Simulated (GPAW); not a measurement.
# Angle-resolved view of the (110) face of bcc W (7-atom slab)

Wanted: the bands by layer, the work function or ionisation potential, and valence spectra of the (110) face of bcc W (7-atom slab). Spin–orbit coupling is left out of the bands unless a step names it.

From the literature, measured:
- Work function, clean W(110), literature thermionic value: 5.25 eV (thermionic emission (literature); single crystal used for calibration; Literature thermionic value used here to calibrate the spectrometer). Quoted in “Viable thermionic emission from graphene-covered metals”, 2012, arxiv:1204.5260.
- Relaxation, clean W(110), change of second interlayer spacing d23: 0 % (earlier experiment quoted in table; clean W(110) surface; quoted from earlier experiment, printed as 0 without uncertainty; caption gives percentage of the bulk lattice constant). Quoted in “Strain relaxation in small adsorbate islands: O on W(110)”, 2008, arxiv:0804.3953.
- Work function, clean W(110): 5.22 eV (Literature experimental value quoted in the paper's theory part, without source or temperature). Quoted in “Observation of hydrogen-induced Dzyaloshinskii-Moriya interaction and reversible switching of magnetic chirality”, 2021, arxiv:2103.01166.

Program: GPAW 26.7.0. Level of theory: DFT, PBEsol, PAW datasets of GPAW, plane waves, scalar-relativistic. Results are calculated unless marked as measured.

## Step 1: The starting structure

The cell holds 7 atoms: 7 W. Cell: a = 3.165 Å, b = 2.741 Å, c = 27.428 Å, α = 90.0°, β = 90.0°, γ = 54.7°. It derives from W. How the cell was made: stoichiometric; both faces alike; layers: 7. Regions: L1, 1 atom (1 W); L2, 1 atom (1 W); L3, 1 atom (1 W); mid, 1 atom (1 W); rest, 3 atoms (3 W). Vacuum lies along c.

Structure file:

```
W
1.0
     3.16500    0.00000    0.00000
     1.58250    2.23799    0.00000
     0.00000    0.00000   27.42796
W
7
Direct
  0.00000 0.00000 0.74479
  0.50000 0.00000 0.66319
  0.00000 0.00000 0.58160
  0.50000 0.00000 0.50000
  0.00000 0.00000 0.41840
  0.50000 0.00000 0.33681
  0.00000 0.00000 0.25521
```

## Step 2: Relaxing the atoms

The cut or typed positions aren't at rest, and spectra shift with geometry, so the relaxation comes first. 3 atoms are held to stand for the bulk.

Input file run.py:

```python
import json
import numpy as np
from ase import Atoms
from ase.parallel import paropen
from gpaw import GPAW, PW, FermiDirac, Mixer, MixerDif, setup_paths
from ase.constraints import FixAtoms
from ase.optimize import BFGS

setup_paths.insert(0, '.')
atoms = Atoms(['W', 'W', 'W', 'W', 'W', 'W', 'W'],
              cell=[[3.165, 0.0, 0.0], [1.5825, 2.237993, 0.0], [0.0, 0.0, 27.427958]],
              scaled_positions=[[0.0, 0.0, 0.744786], [0.5, 0.0, 0.663191], [0.0, 0.0, 0.581595], [0.5, 0.0, 0.5], [0.0, 0.0, 0.418405], [0.5, 0.0, 0.336809], [0.0, 0.0, 0.255214]],
              pbc=(True, True, True))
params = dict(mode=PW(420),
              xc='PBEsol',
              kpts={'size': (14, 14, 1), 'gamma': True},
              occupations=FermiDirac(0.05),
              nbands=-8,
              maxiter=200,
              txt='gs.txt',
              mixer=Mixer(0.05, 8, 80))
atoms.set_constraint(FixAtoms([2, 3, 4]))
atoms.calc = calc = GPAW(**params)
opt = BFGS(atoms, trajectory='relax.traj', logfile='relax.log')
done = opt.run(fmax=0.03, steps=45)
atoms.get_potential_energy()
ef = calc.get_fermi_level()
nk, ns = len(calc.get_ibz_k_points()), calc.get_number_of_spins()
out = dict(free=atoms.get_potential_energy(force_consistent=True), ef=ef, nel=calc.get_number_of_electrons(), cell=atoms.cell[:], frac=atoms.get_scaled_positions(wrap=False),
           eig=[[calc.get_eigenvalues(k, s) for k in range(nk)] for s in range(ns)], forces=atoms.get_forces(apply_constraint=False), done=bool(done))
out['v'] = calc.get_electrostatic_potential().mean(axis=(0, 1))
with paropen('out.json', 'w') as f:
    json.dump(out, f, default=lambda a: a.tolist())
```

Command:

```console
> gpaw-setup -f PBEsol W > setup.log
> OMP_NUM_THREADS=1 mpirun -n 4 gpaw python run.py > run.log
```

Numbers of over 12 decimals in the logs are rounded to 6 here.

What it wrote:

```text
__  _  _
 | _ |_)|_||  |
 |__||  | ||/\| - 26.7.0

units:  Angstrom and eV
cores:  4
OpenMP: True

Versions:

Paths:

Git-hashes:

OMP_NUM_THREADS: 1

Environment variables:
  GPAW_CPUPY:          False
  GPAW_DEBUG:          False
  GPAW_MPI_BACKEND:    cgpaw
  GPAW_MPI_OPTIONS:    None
  GPAW_NO_C_EXTENSION: False
  GPAW_NO_GPU_MPI:     False
  GPAW_TRACE:          False
  GPAW_USE_GPUS:       False

Input parameters:
  mode=PW(ecut=420.0),
  kpts=MonkhorstPack(size=(14, 14, 1), gamma=True),
  maxiter=200,
  mixer=Pulay(name='pulay', nmaxold=8, beta=0.05, weight=80, sigma=0.015, g_ss=None),
  nbands=-8,
  occupations=Occupations(name='fermi-dirac', width=0.05, fixmagmom=False),
  xc=XC(name='PBEsol')

Diagonalizing LCAO Hamiltonian
Converting LCAO to pw mode

       W

           W

       W

           W

       W

           W

       W

Atoms  # Å, Bohr magnetons
|   | symbol |        x |        y |         z |    initial magnetic moments |
|---|--------|----------|----------|-----------|-----------------------------|
| 0 |      W | 0.000000 | 0.000000 | 20.427959 | ( 0.0000,  0.0000,  0.0000) |
| 1 |      W | 1.582500 | 0.000000 | 18.189975 | ( 0.0000,  0.0000,  0.0000) |
| 2 |      W | 0.000000 | 0.000000 | 15.951963 | ( 0.0000,  0.0000,  0.0000) |
| 3 |      W | 1.582500 | 0.000000 | 13.713979 | ( 0.0000,  0.0000,  0.0000) |
| 4 |      W | 0.000000 | 0.000000 | 11.475995 | ( 0.0000,  0.0000,  0.0000) |
| 5 |      W | 1.582500 | 0.000000 |  9.237983 | ( 0.0000,  0.0000,  0.0000) |
| 6 |      W | 0.000000 | 0.000000 |  6.999999 | ( 0.0000,  0.0000,  0.0000) |

Unit cell  # Å
| periodic |        x |        y |         z |   lengths |    angles |
|----------|----------|----------|-----------|-----------|-----------|
|      yes | 3.165000 | 0.000000 |  0.000000 |  3.165000 | 90.000000 |
|      yes | 1.582500 | 2.237993 |  0.000000 |  2.740970 | 90.000000 |
|      yes | 0.000000 | 0.000000 | 27.427958 | 27.427958 | 54.735611 |

Number of symmetries: 8
Symmetry operations  # r_c * U_cc + t_c -> r_c
|   | kind |            matrix            |
|---|------|------------------------------|
| 0 |  σ   |  1, 0, 0,  1,-1, 0,  0, 0, 1 |
| 1 |  C2  |  1, 0, 0,  1,-1, 0,  0, 0,-1 |
| 2 |  E   |  1, 0, 0,  0, 1, 0,  0, 0, 1 |
| 3 |  σ   |  1, 0, 0,  0, 1, 0,  0, 0,-1 |
| 4 |  C2  | -1, 0, 0,  0,-1, 0,  0, 0, 1 |
| 5 |  i   | -1, 0, 0,  0,-1, 0,  0, 0,-1 |
| 6 |  σ   | -1, 0, 0, -1, 1, 0,  0, 0, 1 |
| 7 |  C2  | -1, 0, 0, -1, 1, 0,  0, 0,-1 |

BZ-sampling:
  Number of BZ points: 196
  Number of IBZ points: 57

  Monkhorst-Pack size: [14, 14, 1]
  Monkhorst-Pack shift: [0.035714, 0.035714, 0.0]

K-points  # in reciprocal-cell coordinates
|     |                                coordinates |     weight |
|-----|--------------------------------------------|------------|
|   0 | (  0.00000000,   0.00000000,   0.00000000) | 0.00510204 |
|   1 | (  0.00000000,   0.07142857,   0.00000000) | 0.01020408 |
|   2 | (  0.00000000,   0.14285714,   0.00000000) | 0.01020408 |
|   3 | (  0.00000000,   0.21428571,   0.00000000) | 0.01020408 |
|   4 | (  0.00000000,   0.28571429,   0.00000000) | 0.01020408 |
|   5 | (  0.00000000,   0.35714286,   0.00000000) | 0.01020408 |
|   6 | (  0.00000000,   0.42857143,   0.00000000) | 0.01020408 |
|   7 | (  0.00000000,   0.50000000,   0.00000000) | 0.00510204 |
|   8 | (  0.07142857,   0.07142857,   0.00000000) | 0.02040816 |
|   9 | (  0.07142857,   0.14285714,   0.00000000) | 0.02040816 |
| ... |                                            |            |
|  56 | (  0.50000000,   0.50000000,   0.00000000) | 0.01020408 |

Plane wave coefficients: 3857
Cutoff: 420.0 eV

Spin-components: 1 (collinear spins)
Bands:           57
Projectors:      42
Spin-degeneracy: 2
Datatype:        complex128

  Storage: CPU
  Wave functions: 200_502_288 bytes (50_125_572 per core)
  Projectors: 77_386_848 bytes (19_346_712 per core)

Parallelization:
  kpt:    4
  domain: 1
  band:   1

Density:
  Valence electrons: 98.0
  Components: 1
  Grid points: [ 15  15 135]
  Charge: 0.0  # |e|

Potential:
  Grid points: [ 15  15 135]

species:
  W:
    name:    Tungsten
    Z:       74.0
    valence: 14
    core:    60
    charge:  0.0  # [|e|]
    compensation charges:
      type: gauss
      rc: 0.40  # [Å]
      lmax: 2
    cutoffs:
      filter: 2.36  # [Å]
      core: 3.02  # [Å]
    projectors
    | kind |    occ | energy [eV] | rcut [Å] |
    |------|--------|-------------|----------|
    |   5s |  2.000 |     -78.864 |    1.344 |
    |   6s |  2.000 |      -5.730 |    1.344 |
    |   5p |  6.000 |     -43.252 |    1.355 |
    |   6p |  0.000 |      -1.338 |    1.355 |
    |   5d |  4.000 |      -4.526 |    1.228 |
    |    d |        |      22.686 |    1.228 |

    Using partial waves for W as LCAO basis

Reference energy: -3070499.398217  # eV

eigensolver:
  PPCG
  Converge bands: occupied
  niter=2

density mixing:
  Pulay-Mixer
  Linear mixing parameters: 0.05
  Old densities: 8
  Fourier metric: weight=80, sigma=0.015

occupation numbers:
  Fermi-Dirac:
    width: 0.0500  # eV

poisson solver:
  ecut: 3360.0  # eV

xc functional:
  name: PBEsol with 2 nearest neighbor stencil

Initialization done in: 4.140 s

convergence criteria:
- Maximum [total energy] change in last 3 cyles: 0.0005 eV / valence electron
- Maximum integral of absolute [dens]ity change: 0.0001 electrons / valence electron
- Maximum integral of absolute [eigenst]ate change: 4e-08 eV^2 / valence electron
maximum number of iterations: 200

SCF iterations
|iter     |     time |      energy | eigst |  dens |
|---------|----------|-------------|-------|-------|
|iter:   1|       0s |  -85.942199 | +0.07 |       |
|iter:   2|       6s |  -85.708233 | -1.11 | -1.19 |
|iter:   3|      12s |  -85.161413 | -1.87 | -1.22 |
|iter:   4|      18s |  -84.379504 | -1.78 | -1.24 |
|iter:   5|      24s |  -83.793269 | -1.58 | -1.36 |
|iter:   6|      30s |  -83.707004 | -1.86 | -1.63 |
|iter:   7|      36s |  -83.620521 | -2.25 | -1.80 |
|iter:   8|      42s |  -83.616319 | -3.10 | -2.04 |
|iter:   9|      49s |  -83.622922c| -2.99 | -2.06 |
|iter:  10|      55s |  -83.630758c| -2.96 | -2.24 |
|iter:  11|      61s |  -83.626262c| -3.34 | -2.40 |
|iter:  12|      67s |  -83.626296c| -4.44 | -3.27 |
|iter:  13|      73s |  -83.626352c| -5.10 | -3.42 |
|iter:  14|      78s |  -83.626312c| -5.33 | -3.54 |
|iter:  15|      84s |  -83.626317c| -6.15 | -3.96 |
|iter:  16|      90s |  -83.626320c| -6.86 | -4.03c|
|iter:  17|      96s |  -83.626323c| -6.98 | -4.10c|
|iter:  18|     102s |  -83.626323c| -7.50c| -4.23c|

[...]
|iter:  19|     477s |  -83.710002c| -6.87 | -4.09c|
|iter:  20|     483s |  -83.710005c| -6.58 | -4.20c|
|iter:  21|     489s |  -83.710001c| -6.78 | -4.23c|
|iter:  22|     494s |  -83.710000c| -7.52c| -4.77c|

Converged in 22 steps
SCF loop duration: 131.705 s (5.987 s/step)
Energy contributions relative to reference atoms: (reference = -3070499.398217)

Energy contributions:
  Kinetic:          20.940837
  Coulomb:         -33.933863
  Zero:             -0.253267
  External:          0.000000
  Xc:              -70.446607
  Entropy:          -0.034201
  Spinorbit:         0.000000
  ----------------------------
  Free energy:     -83.727101
  Extrapolated:    -83.710000

dipole moment: (-88.664464, -58.518881, -0.000862)  # |e|*Ang

Fermi level: 6.247
Eigenvalues  # (at kpt = [0.000, 0.000, 0.000])
| band index |      eig [eV] | occ [0-2] |
|------------|---------------|-----------|
[...]
|        ... |               |           |
[...]
No gap
No difference between direct/indirect transitions

Forces  # eV/Ang
|        x |       y |        z |
|----------|---------|----------|
[...]
Force computation time: 0.619  # s

[...]
W

Atoms  # Å, Bohr magnetons
|   | symbol |        x |         y |         z |    initial magnetic moments |
|---|--------|----------|-----------|-----------|-----------------------------|
[...]
| 6 |      W | 0.000000 |  0.000000 |  7.100565 | ( 0.0000,  0.0000,  0.0000) |

Unit cell  # Å
| periodic |        x |        y |         z |   lengths |    angles |
|----------|----------|----------|-----------|-----------|-----------|
|      yes | 3.165000 | 0.000000 |  0.000000 |  3.165000 | 90.000000 |
|      yes | 1.582500 | 2.237993 |  0.000000 |  2.740970 | 90.000000 |
|      yes | 0.000000 | 0.000000 | 27.427958 | 27.427958 | 54.735611 |

Initialization done in: 0.975 s

convergence criteria:
- Maximum [total energy] change in last 3 cyles: 0.0005 eV / valence electron
- Maximum integral of absolute [dens]ity change: 0.0001 electrons / valence electron
- Maximum integral of absolute [eigenst]ate change: 4e-08 eV^2 / valence electron
maximum number of iterations: 200

SCF iterations
|iter     |     time |      energy | eigst |  dens |
|---------|----------|-------------|-------|-------|
|iter:   1|     501s |  -84.229325 | -1.36 |       |
|iter:   2|     507s |  -84.571463 | -1.01 | -1.69 |
|iter:   3|     513s |  -83.725044 | -1.67 | -1.54 |
|iter:   4|     519s |  -83.718228 | -2.63 | -2.50 |
[...]
|iter:  13|     573s |  -83.712784c| -6.27 | -4.10c|
|iter:  14|     579s |  -83.712790c| -6.41 | -4.26c|
|iter:  15|     585s |  -83.712783c| -6.96 | -4.17c|
|iter:  16|     591s |  -83.712781c| -7.04 | -4.49c|
|iter:  17|     595s |  -83.712781c| -7.86c| -4.92c|

Converged in 17 steps
SCF loop duration: 99.241 s (5.838 s/step)
Energy contributions relative to reference atoms: (reference = -3070499.398217)

Energy contributions:
  Kinetic:          23.832418
  Coulomb:         -36.367416
  Zero:             -0.254797
  External:          0.000000
  Xc:              -70.905582
  Entropy:          -0.034810
  Spinorbit:         0.000000
  ----------------------------
  Free energy:     -83.730186
  Extrapolated:    -83.712781

dipole moment: (-88.663095, -58.518034, -0.000439)  # |e|*Ang

Fermi level: 6.250
Eigenvalues  # (at kpt = [0.000, 0.000, 0.000])
| band index |      eig [eV] | occ [0-2] |
|------------|---------------|-----------|
[...]
|        ... |               |           |
[...]
No gap
No difference between direct/indirect transitions

Forces  # eV/Ang
|        x |       y |        z |
|----------|---------|----------|
[...]
| -0.00000 | 0.00000 |  0.06169 |  # W    6

Force computation time: 0.613  # s

       W

           W

       W

           W

       W

           W

       W

Atoms  # Å, Bohr magnetons
|   | symbol |        x |         y |         z |    initial magnetic moments |
|---|--------|----------|-----------|-----------|-----------------------------|
| 0 |      W | 0.000000 |  0.000000 | 20.321830 | ( 0.0000,  0.0000,  0.0000) |
| 1 |      W | 1.582500 |  0.000000 | 18.180214 | ( 0.0000,  0.0000,  0.0000) |
| 2 |      W | 0.000000 |  0.000000 | 15.951963 | ( 0.0000,  0.0000,  0.0000) |
| 3 |      W | 1.582500 |  0.000000 | 13.713979 | ( 0.0000,  0.0000,  0.0000) |
| 4 |      W | 0.000000 |  0.000000 | 11.475995 | ( 0.0000,  0.0000,  0.0000) |
| 5 |      W | 1.582500 | -0.000000 |  9.247744 | ( 0.0000,  0.0000,  0.0000) |
| 6 |      W | 0.000000 |  0.000000 |  7.106128 | ( 0.0000,  0.0000,  0.0000) |

Unit cell  # Å
| periodic |        x |        y |         z |   lengths |    angles |
|----------|----------|----------|-----------|-----------|-----------|
|      yes | 3.165000 | 0.000000 |  0.000000 |  3.165000 | 90.000000 |
|      yes | 1.582500 | 2.237993 |  0.000000 |  2.740970 | 90.000000 |
|      yes | 0.000000 | 0.000000 | 27.427958 | 27.427958 | 54.735611 |

Initialization done in: 0.968 s

convergence criteria:
- Maximum [total energy] change in last 3 cyles: 0.0005 eV / valence electron
- Maximum integral of absolute [dens]ity change: 0.0001 electrons / valence electron
- Maximum integral of absolute [eigenst]ate change: 4e-08 eV^2 / valence electron
maximum number of iterations: 200

SCF iterations
|iter     |     time |      energy | eigst |  dens |
|---------|----------|-------------|-------|-------|
|iter:   1|     602s |  -83.723629c| -2.92 |       |
|iter:   2|     608s |  -83.721674c| -3.08 | -2.60 |
|iter:   3|     614s |  -83.714513c| -3.65 | -2.58 |
|iter:   4|     620s |  -83.713527c| -4.24 | -3.09 |
|iter:   5|     626s |  -83.713114c| -4.59 | -3.26 |
|iter:   6|     632s |  -83.713070c| -4.76 | -3.57 |
|iter:   7|     638s |  -83.713031c| -5.78 | -3.64 |
|iter:   8|     644s |  -83.713050c| -5.49 | -3.84 |
|iter:   9|     650s |  -83.713013c| -5.63 | -3.76 |
|iter:  10|     656s |  -83.713013c| -6.75 | -4.31c|
|iter:  11|     662s |  -83.713015c| -7.42c| -4.48c|

Converged in 11 steps
SCF loop duration: 65.915 s (5.992 s/step)
Energy contributions relative to reference atoms: (reference = -3070499.398217)

Energy contributions:
  Kinetic:          24.830228
  Coulomb:         -37.216288
  Zero:             -0.254647
  External:          0.000000
  Xc:              -71.054764
  Entropy:          -0.035091
  Spinorbit:         0.000000
  ----------------------------
  Free energy:     -83.730560
  Extrapolated:    -83.713015

dipole moment: (-88.662831, -58.517796, -0.004953)  # |e|*Ang

Fermi level: 6.253
Eigenvalues  # (at kpt = [0.000, 0.000, 0.000])
| band index |      eig [eV] | occ [0-2] |
|------------|---------------|-----------|
[...]
|        ... |               |           |
[...]
|         49 |         5.558 |     2.000 |
|         50 |         6.495 |     0.016 |
|         51 |         6.551 |     0.005 |
|         52 |         6.978 |     0.000 |
|         53 |         7.752 |     0.000 |
|         54 |         7.879 |     0.000 |
|         55 |         7.942 |     0.000 |
|         56 |         8.024 |     0.000 |

No gap
No difference between direct/indirect transitions

Forces  # eV/Ang
|        x |        y |        z |
|----------|----------|----------|
|  0.00000 |  0.00000 | -0.01156 |  # W    0
|  0.00000 |  0.00000 |  0.01238 |  # W    1
|  0.00000 |  0.00000 | -0.14727 |  # W    2
| -0.00000 |  0.00000 |  0.00000 |  # W    3
|  0.00000 |  0.00000 |  0.14727 |  # W    4
|  0.00000 |  0.00000 | -0.01238 |  # W    5
|  0.00000 | -0.00000 |  0.01156 |  # W    6

Force computation time: 0.618  # s

timing:  # [seconds]
  Total:  673.328  # ━━━━━━━━━━━━━━━━━━━━━━━━━━━━━━━━━━━━━━━━━━━━━━━━━━━━━━━━
  Init:     3.750  # ╸
  SCF:    658.556  # ━━━━━━━━━━━━━━━━━━━━━━━━━━━━━━━━━━━━━━━━━━━━━━━━━━━━━━━
  Forces:   4.338  # ╸
  Move:     5.871  # ╸

Max RSS: 312.812  # MiB
```

Elapsed: 11 min, on 4 MPI ranks of Arm Neoverse V1, shared host.

Step by step:

```csv
step,energy less that of the first step (eV),largest force (eV/Å)
1,0.0000,0.8613
2,-0.0316,0.6892
3,-0.0674,0.2721
4,-0.0697,0.2221
5,-0.0837,0.1545
6,-0.0865,0.0645
7,-0.0867,0.0124
```

The atoms that moved most (Å):

```csv
atom,dx,dy,dz,length
W1,0.000,0.000,-0.106,0.106
W7,0.000,0.000,0.106,0.106
W6,0.000,0.000,0.010,0.010
W2,0.000,0.000,-0.010,0.010
```

Final coordinates:

```
W
1.0
     3.16500    0.00000    0.00000
     1.58250    2.23799    0.00000
     0.00000    0.00000   27.42796
W
7
Direct
  0.00000 0.00000 0.74092
  0.50000 0.00000 0.66284
  0.00000 0.00000 0.58159
  0.50000 0.00000 0.50000
  0.00000 0.00000 0.41841
  0.50000 0.00000 0.33716
  0.00000 0.00000 0.25908
```

This step gave:

- free energy: -83.7306 eV
- Fermi energy: 6.253 eV
- work function, upper face: 4.856 eV
- work function, lower face: 4.856 eV

The relaxation ends 12 meV an atom lower, with a reported largest force of 0.012 eV/Å.

[end of part 1 of 3]

[Logs are printed without paths, hosts, clocks, repeated set-up lines and the standing remarks that a program may print on its own settings, such as how far it seeks lower states.]

[Hosts, paths, dates, database ids (printed as entryN), source tags and the programs' standing remarks are cut or masked in the printed files.]

[Maps of the electrostatic potential energy from the unnamed code leave out the sawtooth potential of an applied field or a dipole correction, so their vacuum need not be flat; work functions include it.]
